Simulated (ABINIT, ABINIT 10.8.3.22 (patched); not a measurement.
**Ca2FeH6 (Fm-3m): changed settings of a GW run in ABINIT**

A base run on Ca2FeH6 (Fm-3m), then changed inputs.

Main program and level: ABINIT 10.8.3.22 (patched build); LDA and many-body steps on it, plane waves.

Report form: the programs' logs are mostly left out.

## Step 1: The structure

The structure is cubic, space group Fm-3m (No. 225). Conventional cell: a = 6.992 Å, b = 6.992 Å, c = 6.992 Å, α = 90.00°, β = 90.00°, γ = 90.00°. Nearest to Ca lie 12 H at 2.48 Å. Nearest to Fe lie 6 H at 1.59 Å. Nearest to H lie 1 Fe at 1.59 Å and 4 H at 2.25 Å and 4 Ca at 2.48 Å. Farther neighbours are not listed.

The cell and positions are those that the Materials Project relaxed with its own functionals (PBE, PBE+U or r2SCAN), kept fixed.

## Step 2: Screening, 2×2×2 mesh, 77 bands, screening to 114.3 eV

This step: ABINIT 10.8.3.22 (patched build); RPA screening on LDA, plane waves, norm-conserving pseudopotentials.

The RPA dielectric matrix is built and inverted for each q.

Input file run.abi:

```
acell 3*1.0 Angstrom
rprim 
  0.000000000000 3.496077550000 3.496077550000
  3.496077550000 0.000000000000 3.496077550000
  3.496077550000 3.496077550000 0.000000000000
ntypat 3
znucl 20 26 1
natom 9
typat 1 1 2 3 3 3 3 3 3
xred 
  0.250000000000 0.250000000000 0.250000000000
  0.750000000000 0.750000000000 0.750000000000
  0.000000000000 0.000000000000 0.000000000000
  0.771967350000 0.228032650000 0.228032650000
  0.228032650000 0.771967350000 0.771967350000
  0.228032650000 0.771967350000 0.228032650000
  0.771967350000 0.228032650000 0.771967350000
  0.228032650000 0.228032650000 0.771967350000
  0.771967350000 0.771967350000 0.228032650000
pp_dirpath "pseudos"
pseudos "Ca.upf, Fe.upf, H.upf"
ecut 39
ngkpt 2 2 2
nshiftk 1
shiftk 0 0 0
kptopt 1
chksymbreak 0
istwfk *1
occopt 1
irdwfk 1
optdriver 3
nband 77
ecuteps 4.2
inclvkb 2
awtr 1
symchi 1
indata_prefix "in"
outdata_prefix "out"
tmpdata_prefix "tmp"
```

Run with:

```sh
$ abinit run.abi > log
```

It took 27 s on 1 MPI rank of Arm Neoverse V1, shared host; peak memory 0.33 GiB.

This step gave:

```yaml
eps_infinity_with_local_fields_on_this_mesh_along_the_program_s_q_direction: 5.048
the_same_without_local_fields: 5.917
plasma_frequency: 26.03 eV
plane_waves_in_the_screening_matrix: 259
```

Local fields lower ε∞ by 15 %. On a Γ-centred mesh this coarse the value itself is usually too large, while a short band sum pulls it down.

## Step 3: Base

The self-energy is evaluated for the states that the input lists, and the levels follow from it, in one-shot runs by the linearised quasiparticle equation.

This step: G0W0 on LDA, plane waves, norm-conserving pseudopotentials.

run.abi: that of step 2 with these lines changed.

```diff
@@ -30,8 +30,17 @@
 irdwfk 1
-optdriver 3
+optdriver 4
 nband 77
+gwcalctyp 0
+ecutsigx 39
+symsigma 1
+nkptgw 2
+kptgw 
+  0.5000000000 0.5000000000 0.0000000000
+  0.0000000000 0.0000000000 0.0000000000
+bdgw 
+  20 23
+  19 23
 ecuteps 4.2
-inclvkb 2
-awtr 1
-symchi 1
+irdscr 1
+ppmodel 1
 indata_prefix "in"
```

Run with:

```sh
$ abinit run.abi > log
```

Wall time 13 s (1 MPI rank); peak memory 0.34 GiB.

Numbers from this step:

* G0W0 gap on the points computed: 2.329 eV
* starting gap on the mesh: 1.215 eV
* k of the valence top: 0.5, 0.5, 0
* k of the conduction bottom: 0.5, 0.5, 0
* Z at the valence top: 0.72
* Z at the conduction bottom: 0.769
* least direct G0W0 gap on the computed points: 2.329 eV

The gap on the mesh goes from 1.21 eV to 2.33 eV, a correction of +1.11 eV.

## Step 4: Contour deformation on a plasmon-pole file

run.abi: that of step 3 with these lines changed.

```diff
@@ -32,3 +32,3 @@
 nband 77
-gwcalctyp 0
+gwcalctyp 2
 ecutsigx 39
@@ -44,3 +44,2 @@
 irdscr 1
-ppmodel 1
 indata_prefix "in"
```

Run with:

```sh
$ abinit run.abi > log
```

It took 5 s on 1 MPI rank; peak memory 0.34 GiB.

The run stopped with an error after 5 s.

The fault put into this input: contour deformation on a plasmon-pole file.

## Step 5: Side by side

Times are wall times on 1 MPI rank of Arm Neoverse V1, shared host, good to a factor of about two. A run's time includes the screening step that it read.

| run | mesh | bands | screening cutoff (eV) | DFT gap (eV) | gap on the mesh (eV) | direct (eV) | ε∞ used | time |
| --- | --- | --- | --- | --- | --- | --- | --- | --- |
| base | 2×2×2 | 77 | 114.3 | 1.215 | 2.329 | 2.329 | 5.05 | 40 s |

## Step 6: Results

| Quantity | Value |
| --- | --- |
| base | 2.329 eV |
| known limits | not at the basis limit; no spin polarisation; d states lean on the start; coarse k mesh |

Bands and cutoff are finite, so the gap is not at the basis limit. The miss can reach some tenths of an eV and take either sign; the mesh is an error of its own. In the G0W0 run levels were corrected at 2 k points alone, so a gap called «on the mesh» is the least over those, and an edge elsewhere would be missed. The 2×2×2 mesh is coarse for this cell, which bears on the long-range parts of exchange and screening. The runs have no spin polarisation. For a closed low-spin shell that is the natural state; where a d or f shell is open it is a constraint, and the gap is then not the crystal's own. With d states at the gap, one-shot GW leans hard on its start.

[Paths, hosts, dates, memory and timing lines, banners, echoed tables and standing remarks are left out of the program output.]

[Logs are printed without paths, hosts, clocks, repeated set-up lines and the standing remarks that a program may print on its own settings, such as how far it seeks lower states.]

[Runs of the session that timed out or met a known fault of the program may be left out.]

[Hosts, paths, dates, database ids (printed as entryN), source tags and the programs' standing remarks are cut or masked in the printed files.]

[G0W0 gaps are taken among the corrected bands and points alone; a level outside them can change the order at an edge.]

[Where the unnamed code stands beside ABINIT at settings called matched, ABINIT's density can come from a denser mesh and the files from another edition; pairs whose starting gaps differed by over 0.03 eV were left out, so agreement reads better than it is.]
